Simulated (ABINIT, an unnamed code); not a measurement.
Two runs on RbBr (Pm-3m).

```
Rb Br
1.0
     4.12608    0.00000    0.00000
     0.00000    4.12608    0.00000
     0.00000    0.00000    4.12608
Rb Br
1 1
Cartesian
  0.0000 0.0000 0.0000
  2.0630 2.0630 2.0630
```

The cell and positions are those that the Materials Project relaxed with its own functionals (PBE, PBE+U or r2SCAN), kept fixed. This is not the form that RbBr usually takes at ambient conditions.

The first (ABINIT, G0W0 on LDA, norm-conserving files, 4×4×4 mesh, 54 bands, screening to 114.3 eV, Godby-Needs plasmon pole) moved the gap on the mesh from 3.67 eV to 6.12 eV.

What gap does the second give (ABINIT, one-shot COHSEX on LDA, norm-conserving files, 4×4×4 mesh, 54 bands, screening to 114.3 eV, static)?

7.34 eV, that is +1.21 eV from the first. The static limit lacks the factor Z and usually overshoots.

In the one-shot COHSEX run levels were corrected at 2 k points alone, so a gap called «on the mesh» is the least over those, and an edge elsewhere would be missed.

The 4×4×4 mesh is coarse for this cell, which bears on the long-range parts of exchange and screening.

Wall times in the study that this comes from, which may hold more runs than are used here (ABINIT, LDA, RbBr, 2 atoms, cutoff 18 Ha), all on 1 thread of Arm Neoverse V2, shared host:

| run | k-mesh | bands | screening cutoff | frequencies | wall time |
| --- | --- | --- | --- | --- | --- |
| SCF | 6×6×6 | – | – | – | 9.1 s |
| states at fixed density | 4×4×4 | 134 | – | – | 62 s |
| screening | 4×4×4 | 54 | 4.2 Ha | plasmon pole | 24 s |
| G0W0 self-energy | 4×4×4 | 54 | 4.2 Ha | plasmon pole | 12 s |
| one-shot COHSEX self-energy | 4×4×4 | 54 | 4.2 Ha | – | 2.2 s |

Each time is that of one step. Some steps read the files of earlier runs, which need not all be listed here.

[Paths, hosts, dates, memory and timing lines, banners, echoed tables and standing remarks are left out of the program output.]

[Logs are printed without paths, hosts, clocks, repeated set-up lines and the standing remarks that a program may print on its own settings, such as how far it seeks lower states.]

[Runs of the session that timed out or met a known fault of the program may be left out.]

[Hosts, paths, dates, database ids (printed as entryN), source tags and the programs' standing remarks are cut or masked in the printed files.]

[G0W0 gaps are taken among the corrected bands and points alone; a level outside them can change the order at an edge.]

[Where the unnamed code stands beside ABINIT at settings called matched, ABINIT's density can come from a denser mesh and the files from another edition; pairs whose starting gaps differed by over 0.03 eV were left out, so agreement reads better than it is.]
